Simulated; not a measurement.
# K_Mg in MgF2 (P4_2/mnm), charge +1

Wanted: the geometry of K_Mg at charge +1 in MgF2 (P4_2/mnm), and the states that it brings. We take a cell of 72 host atoms with 1 Mg taken out and 1 K put in.

Method: plane-wave PAW DFT, PBEsol; relaxation and single points of a defect supercell at fixed charge in a uniform background.

### Step 1. Starting point

The cell holds 72 atoms: 23 Mg, 48 F and 1 K. Its edges and angles: a = 9.279 Å, b = 9.279 Å, c = 9.191 Å, α = 90.0°, β = 90.0°, γ = 90.0°. It derives from MgF2 (space group P4_2/mnm). Nearest the centre at fractional (0.500, 0.500, 0.667): K68 at 0.00 Å, F15 at 1.99 Å, F71 at 1.99 Å, F28 at 2.00 Å, F54 at 2.00 Å, F34 at 2.00 Å, F48 at 2.00 Å, Mg62 at 3.06 Å. The cell carries charge +1.

Structure file:

```xyz
72
Lattice="9.2787 0.0000 0.0000 0.0000 9.2787 0.0000 0.0000 0.0000 9.1909" Properties=species:S:1:pos:R:3 pbc="T T T"
Mg    2.3197    2.3197    1.5318
Mg    0.0000    0.0000    0.0000
F     3.2315    3.2315    0.0000
F     3.7276    0.9118    1.5318
F     1.4079    1.4079    0.0000
F     0.9118    3.7276    1.5318
Mg    2.3197    2.3197    4.5955
Mg    0.0000    0.0000    3.0636
F     3.2315    3.2315    3.0636
F     3.7276    0.9118    4.5955
F     1.4079    1.4079    3.0636
F     0.9118    3.7276    4.5955
Mg    2.3197    2.3197    7.6591
Mg    0.0000    0.0000    6.1273
F     3.2315    3.2315    6.1273
F     3.7276    0.9118    7.6591
F     1.4079    1.4079    6.1273
F     0.9118    3.7276    7.6591
Mg    2.3197    6.9591    1.5318
Mg    0.0000    4.6394    0.0000
F     3.2315    7.8709    0.0000
F     3.7276    5.5512    1.5318
F     1.4079    6.0472    0.0000
F     0.9118    8.3669    1.5318
Mg    2.3197    6.9591    4.5955
Mg    0.0000    4.6394    3.0636
F     3.2315    7.8709    3.0636
F     3.7276    5.5512    4.5955
F     1.4079    6.0472    3.0636
F     0.9118    8.3669    4.5955
Mg    2.3197    6.9591    7.6591
Mg    0.0000    4.6394    6.1273
F     3.2315    7.8709    6.1273
F     3.7276    5.5512    7.6591
F     1.4079    6.0472    6.1273
F     0.9118    8.3669    7.6591
Mg    6.9591    2.3197    1.5318
Mg    4.6394    0.0000    0.0000
F     7.8709    3.2315    0.0000
F     8.3669    0.9118    1.5318
F     6.0472    1.4079    0.0000
F     5.5512    3.7276    1.5318
Mg    6.9591    2.3197    4.5955
Mg    4.6394    0.0000    3.0636
F     7.8709    3.2315    3.0636
F     8.3669    0.9118    4.5955
F     6.0472    1.4079    3.0636
F     5.5512    3.7276    4.5955
Mg    6.9591    2.3197    7.6591
Mg    4.6394    0.0000    6.1273
F     7.8709    3.2315    6.1273
F     8.3669    0.9118    7.6591
F     6.0472    1.4079    6.1273
F     5.5512    3.7276    7.6591
Mg    6.9591    6.9591    1.5318
Mg    4.6394    4.6394    0.0000
F     7.8709    7.8709    0.0000
F     8.3669    5.5512    1.5318
F     6.0472    6.0472    0.0000
F     5.5512    8.3669    1.5318
Mg    6.9591    6.9591    4.5955
Mg    4.6394    4.6394    3.0636
F     7.8709    7.8709    3.0636
F     8.3669    5.5512    4.5955
F     6.0472    6.0472    3.0636
F     5.5512    8.3669    4.5955
Mg    6.9591    6.9591    7.6591
K     4.6394    4.6394    6.1273
F     7.8709    7.8709    6.1273
F     8.3669    5.5512    7.6591
F     6.0472    6.0472    6.1273
F     5.5512    8.3669    7.6591
```

The host's dielectric constants go in as inputs: (2.03, 2.03, 2.06) for the electrons alone, (5.73, 5.73, 4.84) with the ions, from a response run on this crystal (DFPT, PBEsol) at that run's own cell.

The cell's shortest repeat is 9.2 Å.

### Step 2. Relaxation, PBEsol

Each atom starts 0.05 Å or so off its site in a random direction: a symmetric start keeps its symmetry, and would miss off-centre moves and Jahn–Teller distortions. Forces are taken at one point at (¼, ¼, ¼). The cell holds 1 electron fewer than the neutral one, with a uniform background that keeps it neutral on the whole.

A first try with fixed occupations did not converge (80 cycles in all, 65 s). This run has a Fermi–Dirac width of 0.01 eV.

File qp1.relax_smeared/input.yaml:

```yaml
crystal:
  lattice:
    - [4.63936861, 0.0, 0.0]
    - [0.0, 4.63936861, 0.0]
    - [0.0, 0.0, 3.06364118]
  atoms:
    - { symbol: Mg, position: [0.5, 0.5, 0.5] }
    - { symbol: Mg, position: [0.0, 0.0, 0.0] }
    - { symbol: F, position: [0.69653738, 0.69653738, 0.0] }
    - { symbol: F, position: [0.80346262, 0.19653738, 0.5] }
    - { symbol: F, position: [0.30346262, 0.30346262, 0.0] }
    - { symbol: F, position: [0.19653738, 0.80346262, 0.5] }
  supercell: [2, 2, 3]
  defects: [{ substitution: { at: 67, symbol: K } }]
total_charge: 1
basis:
  ecutwfc: 420
  xc_grid: 2
hamiltonian:
  xc: pbesol
  pseudopotentials: { kind: paw, paw: { folder: soft_1 }, xc_functional: pbe }
kpoints:
  mp_grid: { grid: [1, 1, 1], shift: [0.25, 0.25, 0.25] }
scf:
  occupations: { method: fermi_dirac, width: 0.01 }
  max_iter: 80
output:
  forces: true
  charged_corrections: { epsilon: [2.03, 2.03, 2.06], static_epsilon: [5.73, 5.73, 4.84] }
relax:
  f_tol: 0.02
  max_steps: 80
  random_displacement: { amplitude: 0.05, seed: 7310 }
checkpoint:
  write: "../qp1.relax_smeared.run"
  compress: false
  write_wavefunctions: true
  write_every: 100000
```

Command:

```sh
> dft run input.yaml --threads 4 --pin off --max-ram 15073MiB --backend cpu --events-out ev --progress --plain --runs-dir out
```

Numbers of over 12 decimals in the logs are rounded to 6 here.

What it wrote:

```text
[... repeated set-up lines and file paths are left out, and long positions are rounded to six places ...]
Engine: dft, x86_64-unknown-linux-gnu
Pseudopotentials: kind: paw
Pseudopotential: Mg, paw, valence charge 10, recommended cutoff 420 eV (normal), soft_1/Mg.paw
Pseudopotential: F, paw, valence charge 7, recommended cutoff 420 eV (normal), soft_1/F.paw
Pseudopotential: K, paw, valence charge 9, recommended cutoff 420 eV (normal), soft_1/K.paw
Functional definition: PBEsol
  exchange = pbesol_x
  correlation = pbesol_c
Crystal: 72 atoms, lattice volume = 791.292 Å³
Basis set: ecut = 420 eV, 15483 PW (Γ), exchange–correlation on 128×128×128 points (8 copies of the dense FFT grid, shifted against one another)
Bands: 359, of which v1, the nominal top of the filled ones, is band 287 counted from 1 (286 counted from 0)
Symmetry: 1 space group operations
k-points: 1
Non-local potential: Mg, projectors of the file, l = 0: 3, l = 1: 2, l = 2: 1
Non-local potential: F, projectors of the file, l = 0: 2, l = 1: 2, l = 2: 1
Non-local potential: K, projectors of the file, l = 0: 3, l = 1: 2, l = 2: 2
PAW form: soft (Blöchl's): semilocal exchange-correlation on the pseudo side does not see the compensation charge
PAW frozen core: Mg, regenerated for the run's functional, and the local potential with it (the file was generated under x = pbe(κ = 0.804, μ = 0.219515), c = pbe(β = 0.066725))
PAW frozen core: F, regenerated for the run's functional, and the local potential with it (the file was generated under x = pbe(κ = 0.804, μ = 0.219515), c = pbe(β = 0.066725))
PAW frozen core: K, regenerated for the run's functional, and the local potential with it (the file was generated under x = pbe(κ = 0.804, μ = 0.219515), c = pbe(β = 0.066725))
PAW one-centre angular grid: Mg, 110 points (default); XC on 64 Gauss nodes
PAW one-centre angular grid: F, 110 points (default); XC on 64 Gauss nodes
PAW one-centre angular grid: K, 110 points (default); XC on 64 Gauss nodes
Initial density: superposition of atomic densities (chi_scale 0.1, normalization cell, long waves kept (reshape's long-wave potential 0.06 eV rms))
Initial wavefunctions: pseudopotential atomic-orbital guess
Functional: x = pbesol(κ = 0.804, μ = 0.123457), c = pbesol(β = 0.046)
SCF iter   1: F=—  HF=-84055.155848 eV  |F-HF|=—  |Δ(HF+E_count)|=         —  Δρ=1.20e-1  dr2=8.65e1  ethr=3.10e-3  ⟨swp⟩=6.0  Hψ=1541  notcnv=0  defer=30
preconditioner: auto → Resta (q_TF=auto, 2.586 Å⁻¹)  ε∞=3.0  [insulator: Δε(μ)=0.136 eV  Ē_g=18.224 eV  σ=0.010 eV  W_gap=1.00  n_scr=250 (ndim 8)  ℏωp=26.0 eV  f_vac=0.003  D(μ)=0.44/eV (n_scr^D=0)  ε∞_Penn≈3.0]
SCF iter   2: F=—  HF=-84030.541149 eV  |F-HF|=—  |Δ(HF+E_count)|=    2.46e1  Δρ=5.78e-2  dr2=2.34e1  ethr=3.10e-3  ⟨swp⟩=3.0  Hψ=685  notcnv=0  defer=67
SCF iter   3: F=—  HF=-84027.363210 eV  |F-HF|=—  |Δ(HF+E_count)|=    3.18e0  Δρ=4.91e-2  dr2=1.55e1  ethr=3.10e-3  ⟨swp⟩=3.0  Hψ=564  notcnv=0  defer=67
SCF iter   4: F=—  HF=-84026.959380 eV  |F-HF|=—  |Δ(HF+E_count)|=   4.04e-1  Δρ=4.64e-2  dr2=1.31e1  ethr=2.70e-3  ⟨swp⟩=2.0  Hψ=612  notcnv=0  defer=67
SCF iter   5: F=—  HF=-84026.218766 eV  |F-HF|=—  |Δ(HF+E_count)|=   7.41e-1  Δρ=3.48e-2  dr2=7.55e0  ethr=2.29e-3  ⟨swp⟩=2.0  Hψ=297  notcnv=0  defer=67
SCF iter   6: F=—  HF=-84026.015113 eV  |F-HF|=—  |Δ(HF+E_count)|=   2.04e-1  Δρ=3.38e-2  dr2=1.22e1  ethr=1.32e-3  ⟨swp⟩=2.0  Hψ=417  notcnv=0  defer=67
SCF iter   7: F=—  HF=-84025.855322 eV  |F-HF|=—  |Δ(HF+E_count)|=   1.60e-1  Δρ=3.47e-2  dr2=1.34e1  ethr=1.32e-3  ⟨swp⟩=1.0  Hψ=292  notcnv=0  defer=67
SCF iter   8: F=—  HF=-84026.220603 eV  |F-HF|=—  |Δ(HF+E_count)|=   3.65e-1  Δρ=3.59e-2  dr2=1.48e1  ethr=1.32e-3  ⟨swp⟩=1.0  Hψ=292  notcnv=0  defer=67
SCF iter   9: F=—  HF=-84026.995809 eV  |F-HF|=—  |Δ(HF+E_count)|=   7.75e-1  Δρ=4.80e-2  dr2=2.47e1  ethr=1.32e-3  ⟨swp⟩=3.0  Hψ=295  notcnv=0  defer=67
SCF iter  10: F=—  HF=-84025.956211 eV  |F-HF|=—  |Δ(HF+E_count)|=    1.04e0  Δρ=3.66e-2  dr2=1.46e1  ethr=1.32e-3  ⟨swp⟩=2.0  Hψ=415  notcnv=0  defer=67
SCF iter  11: F=—  HF=-84025.735151 eV  |F-HF|=—  |Δ(HF+E_count)|=   2.21e-1  Δρ=2.19e-2  dr2=3.61e0  ethr=1.32e-3  ⟨swp⟩=3.0  Hψ=298  notcnv=0  defer=67
SCF iter  12: F=—  HF=-84026.666596 eV  |F-HF|=—  |Δ(HF+E_count)|=   9.31e-1  Δρ=3.95e-2  dr2=1.20e1  ethr=6.29e-4  ⟨swp⟩=4.0  Hψ=498  notcnv=0  defer=67  recentre
SCF iter  13: F=—  HF=-84025.703112 eV  |F-HF|=—  |Δ(HF+E_count)|=   9.63e-1  Δρ=2.04e-2  dr2=3.25e0  ethr=6.29e-4  ⟨swp⟩=2.0  Hψ=612  notcnv=0  defer=67
SCF iter  14: F=—  HF=-84025.569179 eV  |F-HF|=—  |Δ(HF+E_count)|=   1.34e-1  Δρ=1.83e-2  dr2=2.76e0  ethr=5.67e-4  ⟨swp⟩=2.0  Hψ=414  notcnv=0  defer=67
SCF iter  15: F=—  HF=-84025.526812 eV  |F-HF|=—  |Δ(HF+E_count)|=   4.24e-2  Δρ=2.89e-2  dr2=6.12e0  ethr=4.82e-4  ⟨swp⟩=3.0  Hψ=295  notcnv=0  defer=67
SCF iter  16: F=—  HF=-84025.372957 eV  |F-HF|=—  |Δ(HF+E_count)|=   1.54e-1  Δρ=1.44e-2  dr2=1.68e0  ethr=4.82e-4  ⟨swp⟩=3.0  Hψ=297  notcnv=0  defer=67
SCF iter  17: F=—  HF=-84025.375164 eV  |F-HF|=—  |Δ(HF+E_count)|=   2.21e-3  Δρ=1.34e-2  dr2=1.96e0  ethr=2.93e-4  ⟨swp⟩=2.0  Hψ=415  notcnv=0  defer=67
SCF iter  18: F=—  HF=-84025.348057 eV  |F-HF|=—  |Δ(HF+E_count)|=   2.71e-2  Δρ=1.35e-2  dr2=1.38e0  ethr=2.93e-4  ⟨swp⟩=1.0  Hψ=292  notcnv=0  defer=67
SCF iter  19: F=—  HF=-84025.319607 eV  |F-HF|=—  |Δ(HF+E_count)|=   2.85e-2  Δρ=1.43e-2  dr2=1.58e0  ethr=2.41e-4  ⟨swp⟩=3.0  Hψ=296  notcnv=0  defer=67
SCF iter  20: F=—  HF=-84025.312677 eV  |F-HF|=—  |Δ(HF+E_count)|=   6.93e-3  Δρ=1.39e-2  dr2=1.41e0  ethr=2.41e-4  ⟨swp⟩=3.0  Hψ=297  notcnv=0  defer=67
SCF iter  21: F=—  HF=-84025.290686 eV  |F-HF|=—  |Δ(HF+E_count)|=   2.20e-2  Δρ=9.99e-3  dr2=7.17e-1  ethr=2.41e-4  ⟨swp⟩=1.0  Hψ=292  notcnv=0  defer=67
SCF iter  22: F=—  HF=-84025.291298 eV  |F-HF|=—  |Δ(HF+E_count)|=   6.11e-4  Δρ=8.26e-3  dr2=6.72e-1  ethr=1.25e-4  ⟨swp⟩=2.0  Hψ=293  notcnv=0  defer=67
SCF iter  23: F=—  HF=-84025.285507 eV  |F-HF|=—  |Δ(HF+E_count)|=   5.79e-3  Δρ=6.55e-3  dr2=3.58e-1  ethr=1.17e-4  ⟨swp⟩=2.0  Hψ=414  notcnv=0  defer=67
SCF iter  24: F=—  HF=-84025.279892 eV  |F-HF|=—  |Δ(HF+E_count)|=   5.61e-3  Δρ=8.50e-3  dr2=5.08e-1  ethr=6.24e-5  ⟨swp⟩=3.0  Hψ=294  notcnv=0  defer=67
SCF iter  25: F=—  HF=-84025.275136 eV  |F-HF|=—  |Δ(HF+E_count)|=   4.76e-3  Δρ=4.03e-3  dr2=1.18e-1  ethr=6.24e-5  ⟨swp⟩=1.0  Hψ=292  notcnv=0  defer=67
SCF iter  26: F=—  HF=-84025.271726 eV  |F-HF|=—  |Δ(HF+E_count)|=   3.41e-3  Δρ=2.17e-3  dr2=3.56e-2  ethr=2.06e-5  ⟨swp⟩=3.0  Hψ=294  notcnv=0  defer=67
[...]
relax step   1: F+E_penalty+E_count = -84025.27162094 eV  Δ(F+E_penalty+E_count) = +0.000e0 eV  max|allowed force component| = 3.492e0 eV/Å  Δτ_max = 0.0000 Å  (34 SCF iters, dr2 threshold 1.00e-5 eV, accepted)
[... the SCF cycles and remarks between the steps are left out from here to the last step ...]
relax step   2: F+E_penalty+E_count = -84027.86540001 eV  Δ(F+E_penalty+E_count) = -2.594e0 eV  max|allowed force component| = 1.932e0 eV/Å  Δτ_max = 0.1428 Å  (30 SCF iters, dr2 threshold 1.00e-4 eV, accepted)
relax step   3: F+E_penalty+E_count = -84029.44113381 eV  Δ(F+E_penalty+E_count) = -1.576e0 eV  max|allowed force component| = 4.776e-1 eV/Å  Δτ_max = 0.2000 Å  (16 SCF iters, dr2 threshold 1.00e-4 eV, accepted)
relax step   4: F+E_penalty+E_count = -84029.57595981 eV  Δ(F+E_penalty+E_count) = -1.348e-1 eV  max|allowed force component| = 1.269e-1 eV/Å  Δτ_max = 0.1143 Å  (19 SCF iters, dr2 threshold 1.43e-5 eV, accepted)
relax step   5: F+E_penalty+E_count = -84029.58709351 eV  Δ(F+E_penalty+E_count) = -1.113e-2 eV  max|allowed force component| = 3.096e-2 eV/Å  Δτ_max = 0.0318 Å  (13 SCF iters, dr2 threshold 1.01e-6 eV, accepted)
relax step   6: F+E_penalty+E_count = -84029.58174205 eV  Δ(F+E_penalty+E_count) = +5.351e-3 eV  max|allowed force component| = 4.575e-2 eV/Å  Δτ_max = 0.0616 Å  (14 SCF iters, rejected (line search))
SCF iter   1: F=—  HF=-84029.589632 eV  |F-HF|=—  |Δ(HF+E_count)|=         —  Δρ=3.05e-3  dr2=3.78e-2  ethr=9.63e-5  ⟨swp⟩=5.0  Hψ=866  notcnv=0  defer=67
SCF iter   2: F=—  HF=-84029.587678 eV  |F-HF|=—  |Δ(HF+E_count)|=   1.95e-3  Δρ=2.38e-3  dr2=1.33e-2  ethr=6.58e-6  ⟨swp⟩=2.0  Hψ=676  notcnv=0  defer=67
SCF iter   3: F=—  HF=-84029.586278 eV  |F-HF|=—  |Δ(HF+E_count)|=   1.40e-3  Δρ=9.11e-4  dr2=4.56e-3  ethr=2.32e-6  ⟨swp⟩=2.0  Hψ=449  notcnv=0  defer=67
SCF iter   4: F=—  HF=-84029.586001 eV  |F-HF|=—  |Δ(HF+E_count)|=   2.76e-4  Δρ=4.03e-4  dr2=1.33e-3  ethr=7.95e-7  ⟨swp⟩=1.0  Hψ=292  notcnv=0  defer=67
SCF iter   5: F=—  HF=-84029.585893 eV  |F-HF|=—  |Δ(HF+E_count)|=   1.09e-4  Δρ=1.36e-4  dr2=1.61e-4  ethr=2.32e-7  ⟨swp⟩=1.0  Hψ=292  notcnv=0  defer=67
SCF iter   6: F=—  HF=-84029.585876 eV  |F-HF|=—  |Δ(HF+E_count)|=   1.70e-5  Δρ=5.45e-5  dr2=2.88e-5  ethr=2.81e-8  ⟨swp⟩=2.0  Hψ=312  notcnv=0  defer=67
SCF iter   7: F=—  HF=-84029.587499 eV  |F-HF|=—  |Δ(HF+E_count)|=   1.62e-3  Δρ=3.58e-5  dr2=1.11e-5  ethr=5.03e-9  ⟨swp⟩=2.0  Hψ=437  notcnv=0  defer=67
SCF iter   8: F=—  HF=-84029.587499 eV  |F-HF|=—  |Δ(HF+E_count)|=   7.39e-7  Δρ=2.37e-5  dr2=5.60e-6  ethr=1.93e-9  ⟨swp⟩=2.0  Hψ=487  notcnv=0  defer=67
SCF iter   9: F=—  HF=-84029.587498 eV  |F-HF|=—  |Δ(HF+E_count)|=   7.83e-7  Δρ=1.38e-5  dr2=1.63e-6  ethr=9.76e-10  ⟨swp⟩=2.0  Hψ=438  notcnv=0  defer=67
SCF iter  10: F=—  HF=-84029.587498 eV  |F-HF|=—  |Δ(HF+E_count)|=   2.10e-7  Δρ=8.82e-6  dr2=5.75e-7  ethr=2.83e-10  ⟨swp⟩=2.0  Hψ=487  notcnv=0  defer=67
SCF iter  11: F=—  HF=-84029.587497 eV  |F-HF|=—  |Δ(HF+E_count)|=   6.40e-8  Δρ=5.92e-6  dr2=2.91e-7  ethr=1.00e-10  ⟨swp⟩=2.0  Hψ=438  notcnv=0  defer=67
SCF iter  12: F=—  HF=-84029.587497 eV  |F-HF|=—  |Δ(HF+E_count)|=   3.05e-8  Δρ=4.36e-6  dr2=1.47e-7  ethr=5.08e-11  ⟨swp⟩=2.0  Hψ=305  notcnv=0  defer=67
SCF iter  13: F=-84029.587497 eV  HF=-84029.587497 eV  |F-HF|=3.63e-8  |Δ(HF+E_count)|=   1.16e-8  Δρ=2.77e-6  dr2=4.39e-8  ethr=1.74e-11  ⟨swp⟩=3.0  Hψ=845  notcnv=0
SCF 7 converged in 13 iterations: F = -84029.587497 eV  dr2 = 4.39e-8
relax step   7: F+E_penalty+E_count = -84029.58749740 eV  Δ(F+E_penalty+E_count) = -4.039e-4 eV  max|allowed force component| = 1.892e-2 eV/Å  Δτ_max = 0.0098 Å  (13 SCF iters, accepted)
NSCF: frozen V_eff on 1 k-points
the band table was solved once a step of the walk had ended and its energy, with any forces and stress, was formed, with the checks that follow a solve (1366 applications of the Hamiltonian). They found nothing against the state; [...]
SCF converged after 13 iterations
Free energy (F): -84029.587497 eV
Harris-Foulkes:  -84029.587497 eV  (|F-HF|=3.63e-8)
Internal energy: -84029.578526 eV  (E = F + TS)
E sigma→0 (E₀):  -84029.583012 eV
Entropy (-TS):   -0.008971 eV (-0.125 meV/atom)
Fermi energy:    2.096221 eV
--- Per-component energies (eV) ---
  E_band       = -9595.967751
  E_kinetic    = 11425.372395
  E_local      = -65650.740545  (includes V_loc(G=0)·N_el)
  E_nonlocal   = 8707.747989
  E_hartree    = 23047.699931
  E_xc         = -4406.991672
  E_vxc        = -5683.513854  (∫ρ·V_xc dr)
  E_paw        = -16941.496436  (= ΣΔE_a)
  E_vpaw       = -4490.265730  (= ΣTr[D̂ρ^β])
  E_aug_tail   = 0.028946  (compensation charges beyond the density's cutoff)
  E_ewald      = -40214.698101
  E_core_change = 3.498966  (= ΣΔE_core)
  E_smearing   = -0.008971  (= −TS)
  E_closure    = 0.000000  (closes the sum)
  E_deformation_potential = 13.028610  (in the stress; not in F)
  Σ components = -84029.587497   (vs F -84029.587497, Δ=0.00e0)
--- Forces (eV/Å), atoms counted from 1 ---
  atom   1  Mg    -0.01549690     0.00234656     0.00580780
  atom   2  Mg    -0.00867710     0.00657766    -0.00394462
  [... 12 atoms left out ...]
  atom  15  F      0.01369340     0.01243971     0.00569422
  [... 12 atoms left out ...]
  atom  28  F      0.00265031     0.00095471     0.00597730
  [... 5 atoms left out ...]
  atom  34  F     -0.00014267    -0.00426078    -0.00650991
  atom  35  F      0.00306665    -0.00292729     0.00470657
  [... 12 atoms left out ...]
  atom  48  F      0.00064485     0.00407446     0.00096374
  [... 5 atoms left out ...]
  atom  54  F     -0.00437979    -0.00120489    -0.00293101
  [... 1 atom left out ...]
  atom  56  Mg    -0.00377528     0.01270767     0.00534852
  [... 5 atoms left out ...]
  atom  62  Mg    -0.01017808     0.00551845    -0.00517146
  [... 5 atoms left out ...]
  atom  68  K     -0.00128830     0.00400233    -0.00094859
  [... 2 atoms left out ...]
  atom  71  F     -0.00763763    -0.01352159    -0.00402215
  [... 1 atom left out ...]
  max |Σ_I F_I| component: 4.58e-5 eV/Å
--- Charged-cell corrections in eV (Makov–Payne, q = +1.000 e, ε = [5.730, 5.730, 4.840]) ---
  F (periodic)     = -84029.587497  (uncorrected; the corrections below are reported, never added to it)
  E_corr1          = +0.406973  (monopole, q²α_M/2ε̄L, of the cell on which ε is isotropic)
  F Makov-Payne    = -84029.180525  (F + E_corr1; no measured alignment; for a localised charge, not one spread in a band: unchecked)
  no potential alignment in this run, which stands beside a crystal: run the host's input off dft write-host-input, and read the two finished runs by dft place-levels (neither reads a slab, a wire or a sheet, whose cell leaves a vacuum)
--- Band table (eV) ---
  k-point 0: bands = ["-68.2352", "-68.2296", "-68.1599", "-68.1584", [... 351 left out ...] "17.8954", "17.9492", "17.9778", "18.0111"]
--- Relaxed structure (7 steps of the walk, 6 accepted, 0 SCFs on fresh bases) ---
  F+E_penalty+E_count = -84029.58749740 eV   max|allowed force component| = 1.892e-2 eV/Å
  atoms:
    - { symbol: Mg, position: [0.250272, 0.249773, 0.166994] }
    - { symbol: Mg, position: [-0.000154, -0.000331, 0.002269] }
    [... 12 atoms left out ...]
    - { symbol: F, position: [0.327576, 0.325158, 0.667047] }
    [... 12 atoms left out ...]
    - { symbol: F, position: [0.385958, 0.609566, 0.462247] }
    [... 5 atoms left out ...]
    - { symbol: F, position: [0.389628, 0.613287, 0.872485] }
    - { symbol: F, position: [0.153812, 0.650417, 0.667457] }
    [... 12 atoms left out ...]
    - { symbol: F, position: [0.609572, 0.386406, 0.463287] }
    [... 5 atoms left out ...]
    - { symbol: F, position: [0.613281, 0.390039, 0.871423] }
    [... 1 atom left out ...]
    - { symbol: Mg, position: [0.500255, 0.499801, 0.007017] }
    [... 5 atoms left out ...]
    - { symbol: Mg, position: [0.499692, 0.499278, 0.327661] }
    [... 5 atoms left out ...]
    - { symbol: K, position: [0.498924, 0.500616, 0.667385] }
    [... 2 atoms left out ...]
    - { symbol: F, position: [0.673459, 0.672901, 0.667488] }
    [... 1 atom left out ...]
```

Run time: 2.7 min. Hardware: 4 threads of AMD EPYC 7R13 (Zen 3), shared host; peak memory 1.9 GiB; 9.7 min of CPU time.

The steps of the relaxation:

```csv
step,energy less that of the first step (eV),largest force component (eV/Å)
1,0.0000,3.4916
2,-2.5938,1.9324
3,-4.1695,0.4776
4,-4.3043,0.1269
5,-4.3155,0.0310
6,-4.3101,0.0458
7,-4.3159,0.0189
```

Relaxation step 6 was tried and not accepted.

The atoms that moved most (Å, from the sites as typed, ahead of the random displacement, the mean shift of all atoms taken out):

```csv
atom,dx,dy,dz,length
F34,-0.111,0.143,0.354,0.398
F28,-0.145,0.108,-0.353,0.397
F54,0.140,-0.105,0.344,0.386
F48,0.106,-0.139,-0.343,0.385
F15,-0.191,-0.211,-0.002,0.285
F71,0.203,0.200,0.002,0.285
F29,-0.082,0.055,-0.026,0.101
F23,-0.080,0.056,0.026,0.101
```

The largest force component ends at 0.0189 eV/Å, within the tolerance of 0.02 eV/Å. The energy fell by 4.32 eV, counted from the randomly displaced start.

Neighbours of K68 at the end:

```csv
atom,distance (Å)
F71,2.276
F15,2.276
F34,2.382
F28,2.382
F54,2.387
F48,2.387
Mg56,3.122
Mg62,3.122
```

[end of part 1 of 2]

[Logs are printed without paths, hosts, clocks, repeated set-up lines and the standing remarks that a program may print on its own settings, such as how far it seeks lower states.]

[Hosts, paths, dates, database ids (printed as entryN), source tags and the programs' standing remarks are cut or masked in the printed files.]

[A defect's name tells the site on which it was built; relaxed atoms can leave that site.]

[For some hosts the program warned that the k-mesh of the response run may be too coarse for force constants and the static dielectric constant; such warnings are not shown here.]
